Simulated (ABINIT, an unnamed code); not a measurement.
## KCl (Pm-3m): third-order response

Aim: Raman and infrared lines of KCl (Pm-3m).

Program: ABINIT 10.8.3. Level of theory: DFT LDA, scalar-relativistic, plane waves, PseudoDojo norm-conserving pseudopotentials. Results are calculated unless marked as measured.

### 1. The structure

Symmetry: Pm-3m, No. 221, cubic system. The conventional cell has a = 3.636 Å, b = 3.636 Å, c = 3.636 Å, α = 90.00°, β = 90.00°, γ = 90.00°. K has 8 Cl at 3.15 Å nearest. Nearest to Cl lie 8 K at 3.15 Å. Farther neighbours and most contacts between anions are not listed.

### 2. Relaxation

Frequencies change by per cents with a per cent of volume, so the structure is first brought to rest at this level of theory.

The starting cell comes from a relaxation made beforehand in the unnamed code (LDA, PseudoDojo NC).

Input file relax.abi:

```
# relaxation
ionmov 2
optcell 2
ecutsm 0.5
dilatmx 1.08
ntime 40
tolmxf 1.0d-05
tolvrs 1.0d-14
prtwf 0
prtden 0
chksymtnons 0

# basis, mesh and filling
ecut 32.0
ngkpt 6 6 6
nshiftk 1
shiftk 0.0 0.0 0.0
istwfk *1
occopt 1
nband 8
nstep 100
diemac 9.0
prtebands 0
prtgsr 0

# cell and atoms
acell 6.870224544 6.870224544 6.870224544
rprim 
    1.0 0.0 0.0
    0.0 1.0 0.0
    0.0 0.0 1.0
ntypat 2
znucl 19 17
natom 2
typat 1 2
xred 
    0.0 0.0 0.0
    0.5 0.5 0.5
pp_dirpath "./pseudo"
pseudos "K.upf, Cl.upf"
```

The run is started by

```bash
OMP_NUM_THREADS=1 mpirun -n 2 abinit relax.abi > relax.log
```

Numbers of over 12 decimals in the logs are rounded to 6 here.

relax.abo, the main output file:

```text
[banners, grids, parts of the stress and lines that vanish by symmetry left out]
- input  file    -> relax.abi
- output file    -> relax.abo
- root for input  files -> relaxi
[...]
Symmetries : space group Pm -3 m (#221); Bravais cP (primitive cubic)
[...]
mpw =        3575          nfft =       64000          nkpt =          20
[...]
== DATASET  1 ==================================================================
[...]
cutoff_energies: {ecut:  32.0, pawecutdg:  -1.0, }
[...]
ETOT  1  -46.435813591771    -4.644E+01 5.923E-02 8.485E+01
 ETOT  2  -46.463165464462    -2.735E-02 9.655E-05 5.143E+00
 ETOT  3  -46.464221226072    -1.056E-03 3.190E-05 7.486E-01
 ETOT  4  -46.464294620022    -7.339E-05 6.052E-06 1.189E-03
 ETOT  5  -46.464294795739    -1.757E-07 2.098E-08 4.139E-04
[...]
At SCF step   12       vres2   =  2.88E-17 < tolvrs=  1.00E-14 =>converged.
[...]
sigma(1 1)=  1.56683025E-07  sigma(3 2)=  0.00000000E+00
  sigma(2 2)=  1.56683025E-07  sigma(3 1)=  0.00000000E+00
  sigma(3 3)=  1.56683025E-07  sigma(2 1)=  0.00000000E+00
[...]
convergence: {deltae:  1.123E-12, res2:  2.884E-17, residm:  1.916E-19, diffor: null, }
etotal    :  -4.64642948E+01
[...]
ETOT  1  -46.464294845121    -4.646E+01 4.712E-13 2.761E-06
[...]
At SCF step    7       vres2   =  5.10E-15 < tolvrs=  1.00E-14 =>converged.
[...]
sigma(1 1)=  1.43200509E-07  sigma(3 2)=  0.00000000E+00
  sigma(2 2)=  1.43200509E-07  sigma(3 1)=  0.00000000E+00
  sigma(3 3)=  1.43200509E-07  sigma(2 1)=  0.00000000E+00
[...]
convergence: {deltae:  0.000E+00, res2:  5.102E-15, residm:  9.077E-19, diffor: null, }
etotal    :  -4.64642948E+01
[...]
ETOT  1  -46.464294807852    -4.646E+01 3.125E-10 3.113E-04
[...]
ETOT  8  -46.464294849208     1.421E-14 4.518E-18 1.038E-14
 ETOT  9  -46.464294849209    -6.679E-13 1.041E-19 1.203E-16
 At SCF step    9       vres2   =  1.20E-16 < tolvrs=  1.00E-14 =>converged.
[...]
sigma(1 1)=  3.89491694E-10  sigma(3 2)=  0.00000000E+00
  sigma(2 2)=  3.89491694E-10  sigma(3 1)=  0.00000000E+00
  sigma(3 3)=  3.89491693E-10  sigma(2 1)=  0.00000000E+00
[...]
convergence: {deltae: -6.679E-13, res2:  1.203E-16, residm:  1.041E-19, diffor: null, }
etotal    :  -4.64642948E+01
[...]
At Broyd/MD step   3, gradients are converged :
[...]
sigma(1 1)=  3.89491694E-10  sigma(3 2)=  0.00000000E+00
  sigma(2 2)=  3.89491694E-10  sigma(3 1)=  0.00000000E+00
  sigma(3 3)=  3.89491693E-10  sigma(2 1)=  0.00000000E+00
[...]
- sigma(1 1)=  1.14592413E-05  sigma(3 2)=  0.00000000E+00
- sigma(2 2)=  1.14592413E-05  sigma(3 1)=  0.00000000E+00
- sigma(3 3)=  1.14592412E-05  sigma(2 1)=  0.00000000E+00
[...]
fcart     -0.0000000000E+00 -0.0000000000E+00 -0.0000000000E+00
           strten      3.8949169367E-10  3.8949169367E-10  3.8949169280E-10
================================================================================

[key lines of the parts left out:]
pressure_GPa:  -1.1459E-05
Total energy (etotal) [Ha]= -4.64642948492089E+01
```

It took 42 s on 2 MPI ranks of Arm Neoverse N1, shared host; 84 s of CPU time.

Little changed from the start: no atom moved by 0.005 Å and no cell edge by 0.1 %.

This step gave:

- volume per atom: 24.02 Å³
- pressure: -1.15e-5 GPa

### 3. Ground state

The response is built on these wavefunctions, so the potential is converged far more tightly than an energy would need.

Input file gs.abi:

```
# ground state
tolvrs 1.0d-16
prtden 1
prtwf 1

# basis, mesh and filling
ecut 32.0
ngkpt 6 6 6
nshiftk 1
shiftk 0.0 0.0 0.0
istwfk *1
occopt 1
nband 8
nstep 100
diemac 9.0
prtebands 0
prtgsr 0

# cell and atoms
acell 6.869849312 6.869849312 6.869849312
rprim 
    1.0 0.0 0.0
    0.0 1.0 0.0
    0.0 0.0 1.0
ntypat 2
znucl 19 17
natom 2
typat 1 2
xred 
    0.0 0.0 0.0
    0.5 0.5 0.5
pp_dirpath "./pseudo"
pseudos "K.upf, Cl.upf"
```

The run is started by

```bash
OMP_NUM_THREADS=1 mpirun -n 2 abinit gs.abi > gs.log
```

gs.abo, the main output file:

```text
[banners, grids, parts of the stress and lines that vanish by symmetry left out]
- input  file    -> gs.abi
- output file    -> gs.abo
- root for input  files -> gsi
[...]
Symmetries : space group Pm -3 m (#221); Bravais cP (primitive cubic)
[...]
mpw =        2832          nfft =       46656          nkpt =          20
[...]
== DATASET  1 ==================================================================
[...]
cutoff_energies: {ecut:  32.0, pawecutdg:  -1.0, }
[...]
ETOT  1  -46.441994038637    -4.644E+01 4.012E-02 7.132E+01
 ETOT  2  -46.462360920422    -2.037E-02 6.223E-05 6.932E+00
 ETOT  3  -46.464250877648    -1.890E-03 6.495E-05 4.295E-01
 ETOT  4  -46.464305972277    -5.509E-05 4.188E-06 1.990E-03
 ETOT  5  -46.464306267594    -2.953E-07 1.631E-08 3.392E-05
[...]
ETOT 10  -46.464306279036     1.371E-12 2.653E-17 4.066E-14
 ETOT 11  -46.464306279037    -8.455E-13 4.020E-19 4.961E-17
 At SCF step   11       vres2   =  4.96E-17 < tolvrs=  1.00E-16 =>converged.
[...]
sigma(1 1)=  2.87552041E-06  sigma(3 2)=  0.00000000E+00
  sigma(2 2)=  2.87552041E-06  sigma(3 1)=  0.00000000E+00
  sigma(3 3)=  2.87552041E-06  sigma(2 1)=  0.00000000E+00
[...]
convergence: {deltae: -8.455E-13, res2:  4.961E-17, residm:  4.020E-19, diffor: null, }
etotal    :  -4.64643063E+01
[...]
sigma(1 1)=  2.87552041E-06  sigma(3 2)=  0.00000000E+00
  sigma(2 2)=  2.87552041E-06  sigma(3 1)=  0.00000000E+00
  sigma(3 3)=  2.87552041E-06  sigma(2 1)=  0.00000000E+00
[...]
- sigma(1 1)=  8.46007312E-02  sigma(3 2)=  0.00000000E+00
- sigma(2 2)=  8.46007312E-02  sigma(3 1)=  0.00000000E+00
- sigma(3 3)=  8.46007312E-02  sigma(2 1)=  0.00000000E+00
[...]
fcart     -0.0000000000E+00 -0.0000000000E+00 -0.0000000000E+00
           strten      2.8755204073E-06  2.8755204073E-06  2.8755204073E-06
================================================================================

[key lines of the parts left out:]
pressure_GPa:  -8.4601E-02
```

Elapsed: 14 s, on 2 MPI ranks.

This step gave:

```
pressure : -0.08460 GPa
```

The cell stands at -0.085 GPa, close enough for phonons.

### 4. Empty bands

Empty bands on the ground state's density check that the gap assumed so far is there in this cell.

Input file gap.abi:

```
# empty bands on the ground state's density
iscf -2
getden_filepath "gso_DEN"
tolwfr 1.0d-12
nbdbuf 2
prtwf 0

# basis, mesh and filling
ecut 32.0
ngkpt 6 6 6
nshiftk 1
shiftk 0.0 0.0 0.0
istwfk *1
occopt 1
nband 12
nstep 100
diemac 9.0
prtebands 0
prtgsr 0

# cell and atoms
acell 6.869849312 6.869849312 6.869849312
rprim 
    1.0 0.0 0.0
    0.0 1.0 0.0
    0.0 0.0 1.0
ntypat 2
znucl 19 17
natom 2
typat 1 2
xred 
    0.0 0.0 0.0
    0.5 0.5 0.5
pp_dirpath "./pseudo"
pseudos "K.upf, Cl.upf"
```

The run is started by

```bash
OMP_NUM_THREADS=1 mpirun -n 2 abinit gap.abi > gap.log
```

gap.abo, the main output file:

```text
[banners, grids, parts of the stress and lines that vanish by symmetry left out]
- input  file    -> gap.abi
- output file    -> gap.abo
- root for input  files -> gapi
[...]
Symmetries : space group Pm -3 m (#221); Bravais cP (primitive cubic)
[...]
mpw =        2832          nfft =       46656          nkpt =          20
[...]
== DATASET  1 ==================================================================
[...]
cutoff_energies: {ecut:  32.0, pawecutdg:  -1.0, }
[...]
-outvars: echo values of variables after computation
            acell      6.8698493120E+00  6.8698493120E+00  6.8698493120E+00 Bohr
================================================================================
```

Run time: 15 s. Hardware: 2 MPI ranks; 30 s of CPU time.

Read from the output:

```yaml
gap_on_the_k_mesh: 5.125 eV
```

In this cell the gap on the mesh is 5.1 eV, indirect (smallest direct 5.4 eV), so fixed occupations hold.

### 5. Linear response at Γ

The derivative of the wavefunctions by k comes first, since the response to a field is built on it; then the field and the displacements that symmetry doesn't supply are solved at q = 0. By the 2n+1 theorem the first-order wavefunctions also give third derivatives: Raman tensors and the non-linear susceptibility.

It reads the wavefunctions written in step 3.

Input file dfpt_gamma.abi:

```
ndtset 3

# common to the responses
getwfk_filepath "gso_WFK"
kptopt 2
nqpt 1
qpt 0.0 0.0 0.0
asr 0
chneut 0

# d/dk
rfelfd1 2
rfdir1 1 1 1
iscf1 -3
tolwfr1 1.0d-20

# displacements, field
rfphon2 1
rfatpol2 1 2
rfdir2 1 1 1
rfelfd2 3
getddk2 1
tolvrs2 1.0d-10
prepanl2 1
prtden2 1

# third order
optdriver3 5
getden_filepath3 "gso_DEN"
get1den3 2
get1wf3 2
getddk3 1
d3e_pert1_elfd3 1
d3e_pert1_phon3 1
d3e_pert1_atpol3 1 2
d3e_pert1_dir3 1 1 1
d3e_pert2_elfd3 1
d3e_pert2_dir3 1 1 1
d3e_pert3_elfd3 1
d3e_pert3_dir3 1 1 1
usepead3 1
tolvrs3 1.0d-10

# basis, mesh and filling
ecut 32.0
ngkpt 6 6 6
nshiftk 1
shiftk 0.0 0.0 0.0
istwfk *1
occopt 1
nband 8
nstep 100
diemac 9.0
prtebands 0
prtgsr 0

# cell and atoms
acell 6.869849312 6.869849312 6.869849312
rprim 
    1.0 0.0 0.0
    0.0 1.0 0.0
    0.0 0.0 1.0
ntypat 2
znucl 19 17
natom 2
typat 1 2
xred 
    0.0 0.0 0.0
    0.5 0.5 0.5
pp_dirpath "./pseudo"
pseudos "K.upf, Cl.upf"
```

The run is started by

```bash
OMP_NUM_THREADS=1 mpirun -n 2 abinit dfpt_gamma.abi > dfpt_gamma.log
```

dfpt_gamma.abo, the main output file:

```text
[banners, grids, parts of the stress and lines that vanish by symmetry left out]
- input  file    -> dfpt_gamma.abi
- output file    -> dfpt_gamma.abo
- root for input  files -> dfpt_gammai
[...]
DATASET    1 : space group Pm -3 m (#221); Bravais cP (primitive cubic)
[...]
nfft =       46656          nkpt =         112
[...]
DATASET    2 : space group Pm -3 m (#221); Bravais cP (primitive cubic)
[...]
nfft =       46656          nkpt =         112
[...]
DATASET    3 : space group Pm -3 m (#221); Bravais cP (primitive cubic)
[...]
mpw =        2832          nfft =       46656          nkpt =         112
[...]
== DATASET  1 ==================================================================
[...]
cutoff_energies: {ecut:  32.0, pawecutdg:  -1.0, }
[...]
- 17.00000   7.00000  180309                  znucl, zion, pspdat
[...]
Perturbation : derivative vs k along direction   1
[...]
-ETOT  1  -12.039410232304     -1.204E+01 8.929E-02 0.000E+00
 ETOT  2  -12.081348312654     -4.194E-02 2.222E-03 0.000E+00
 ETOT  3  -12.081752706745     -4.044E-04 1.995E-05 0.000E+00
 ETOT  4  -12.081758109555     -5.403E-06 4.271E-07 0.000E+00
 ETOT  5  -12.081758199282     -8.973E-08 1.168E-08 0.000E+00
[...]
At SCF step   13   max residual=  9.99E-21 < tolwfr=  1.00E-20 =>converged.
[...]
Perturbation : derivative vs k along direction   2
[...]
-ETOT  1  -12.039255583400     -1.204E+01 8.929E-02 0.000E+00
[...]
At SCF step   13   max residual=  9.99E-21 < tolwfr=  1.00E-20 =>converged.
[...]
Perturbation : derivative vs k along direction   3
[...]
-ETOT  1  -12.039410228936     -1.204E+01 8.929E-02 0.000E+00
[...]
At SCF step   13   max residual=  9.99E-21 < tolwfr=  1.00E-20 =>converged.
[...]
1        1       0.7708918212    0.0000000000
     1        2       0.0000000000    0.0000000000
     1        3       0.0000000000    0.0000000000
     2        1       0.0000000000    0.0000000000
     2        2       0.7708918212    0.0000000000
     2        3       0.0000000000    0.0000000000
     3        1       0.0000000000    0.0000000000
     3        2       0.0000000000    0.0000000000
     3        3       0.7708918212    0.0000000000
[...]
== DATASET  2 ==================================================================
[...]
cutoff_energies: {ecut:  32.0, pawecutdg:  -1.0, }
[...]
Perturbation : displacement of atom   1   along direction   1
[...]
-ETOT  1   2.579022     -1.531E+03 4.683E+00 1.387E+02
[...]
At SCF step   11       vres2   =  1.91E-11 < tolvrs=  1.00E-10 =>converged.
[...]
Perturbation : displacement of atom   2   along direction   1
[...]
-ETOT  1   1.105789     -5.710E+02 1.518E+00 6.880E+02
[...]
At SCF step    9       vres2   =  3.00E-11 < tolvrs=  1.00E-10 =>converged.
[...]
Perturbation : homogeneous electric field along direction   1
[...]
-ETOT  1  -32.945347714395     -3.295E+01 1.452E+00 1.217E+04
[...]
At SCF step   10       vres2   =  1.84E-11 < tolvrs=  1.00E-10 =>converged.
[...]
Perturbation : homogeneous electric field along direction   2
[...]
-ETOT  1  -32.952852479956     -3.295E+01 1.452E+00 1.217E+04
[...]
At SCF step   10       vres2   =  1.91E-11 < tolvrs=  1.00E-10 =>converged.
[...]
Perturbation : homogeneous electric field along direction   3
[...]
-ETOT  1  -32.945347893807     -3.295E+01 1.452E+00 1.217E+04
[...]
ETOT  9  -39.609355752227     -2.755E-11 1.197E-12 3.948E-10
 ETOT 10  -39.609355752228     -6.537E-13 2.443E-14 1.922E-11
 At SCF step   10       vres2   =  1.92E-11 < tolvrs=  1.00E-10 =>converged.
[...]
Dielectric tensor, in cartesian coordinates,
[...]
1    4   1    4         2.8352730838        -0.0000000000
   1    4   2    4        -0.0000000000        -0.0000000000
   1    4   3    4        -0.0000000000        -0.0000000000
   2    4   1    4        -0.0000000000        -0.0000000000
   2    4   2    4         2.8352730838        -0.0000000000
   2    4   3    4        -0.0000000000        -0.0000000000
   3    4   1    4        -0.0000000000        -0.0000000000
   3    4   2    4        -0.0000000000        -0.0000000000
   3    4   3    4         2.8352730838        -0.0000000000
  Effective charges, in cartesian coordinates,
[...]
1    1   1    4         1.1844204804         0.0000000000
   2    1   1    4         0.0000000000         0.0000000000
   3    1   1    4         0.0000000000         0.0000000000
   1    2   1    4        -1.1888026974         0.0000000000
   2    2   1    4         0.0000000000         0.0000000000
[...]
Effective charges, in cartesian coordinates,
[...]
2    4   1    2         0.0000000000         0.0000000000
   3    4   1    2         0.0000000000         0.0000000000
   1    4   2    2         0.0000000000         0.0000000000
   2    4   2    2        -1.1888026454         0.0000000000
   3    4   2    2         0.0000000000         0.0000000000
   1    4   3    2         0.0000000000         0.0000000000
   2    4   3    2         0.0000000000         0.0000000000
   3    4   3    2        -1.1888026454         0.0000000000
  Phonon wavevector (reduced coordinates) :  0.00000  0.00000  0.00000
 Phonon energies in Hartree :
[...]
Phonon frequencies in cm-1    :
-  8.279133E-01  8.279133E-01  8.279135E-01  1.362620E+02  1.362620E+02
-  1.362620E+02
  Phonon at Gamma, with non-analyticity in the
[...]
Phonon energies in Hartree :
[...]
Phonon frequencies in cm-1    :
-  8.279133E-01  8.279133E-01  8.506242E-01  1.362620E+02  1.362620E+02
-  2.143079E+02
  Phonon at Gamma, with non-analyticity in the
[...]
Phonon energies in Hartree :
[...]
Phonon frequencies in cm-1    :
-  8.279133E-01  8.279135E-01  8.506241E-01  1.362620E+02  1.362620E+02
-  2.143079E+02
  Phonon at Gamma, with non-analyticity in the
[...]
Phonon energies in Hartree :
[...]
Phonon frequencies in cm-1    :
-  8.279133E-01  8.279135E-01  8.506240E-01  1.362620E+02  1.362620E+02
-  2.143079E+02
[...]
== DATASET  3 ==================================================================
[...]
cutoff_energies: {ecut:  32.0, pawecutdg:  -1.0, }
[...]
1          1       -0.000000000       -0.000000000       -0.000000000
[...]
1          2       -0.000000000       -0.000000000       -0.000000000
[...]
1          3       -0.000000000       -0.000000000       -0.000000000
[...]
2          1       -0.000000000       -0.000000000       -0.000000000
[...]
2          2       -0.000000000       -0.000000000       -0.000000000
[...]
2          3       -0.000000000       -0.000000000       -0.000000000
[...]
strten2     0.0000000000E+00  0.0000000000E+00  0.0000000000E+00
           strten3     0.0000000000E+00  0.0000000000E+00  0.0000000000E+00
================================================================================
```

The job ended after 8.3 min (2 MPI ranks).

Read from the output:

```yaml
miss_of_the_charge_sum_rule: 0.004382 e
largest_acoustic_frequency_at_the_zone_centre_before_the_sum_rule: 0.83 cm⁻¹
highest_optical_zone_centre_mode_no_lo_to_term: 136.3 cm⁻¹
lowest_optical_zone_centre_mode: 136.3 cm⁻¹
mean_high_frequency_dielectric_constant: 2.835
largest_born_charge_in_size_third_of_the_trace: 1.189 e
```

Born charge (rows field, columns displacement), before the sum rule (e), principal values of the symmetric part by kind of site:

```csv
atom,atoms with these values,low,middle,high,mean
K1,1,1.18,1.18,1.18,1.18
Cl2,1,-1.19,-1.19,-1.19,-1.19
```

In full for Cl2:

```
-1.19  0.00  0.00
 0.00 -1.19  0.00
 0.00  0.00 -1.19
```

High-frequency dielectric tensor:

```
2.84 0.00 0.00
0.00 2.84 0.00
0.00 0.00 2.84
```

The acoustic modes at Γ come out as far as 0.8 cm⁻¹ from zero, where they should vanish, a small numerical error; the Born charges miss their sum rule by 0.0044 e, which is good.

(Continued in part 2 of 3.)

[Host names and launcher messages were left out of these logs when they were recorded.]

[Logs are printed without paths, hosts, clocks, repeated set-up lines and the standing remarks that a program may print on its own settings, such as how far it seeks lower states.]

[Hosts, paths, dates, database ids (printed as entryN), source tags and the programs' standing remarks are cut or masked in the printed files.]
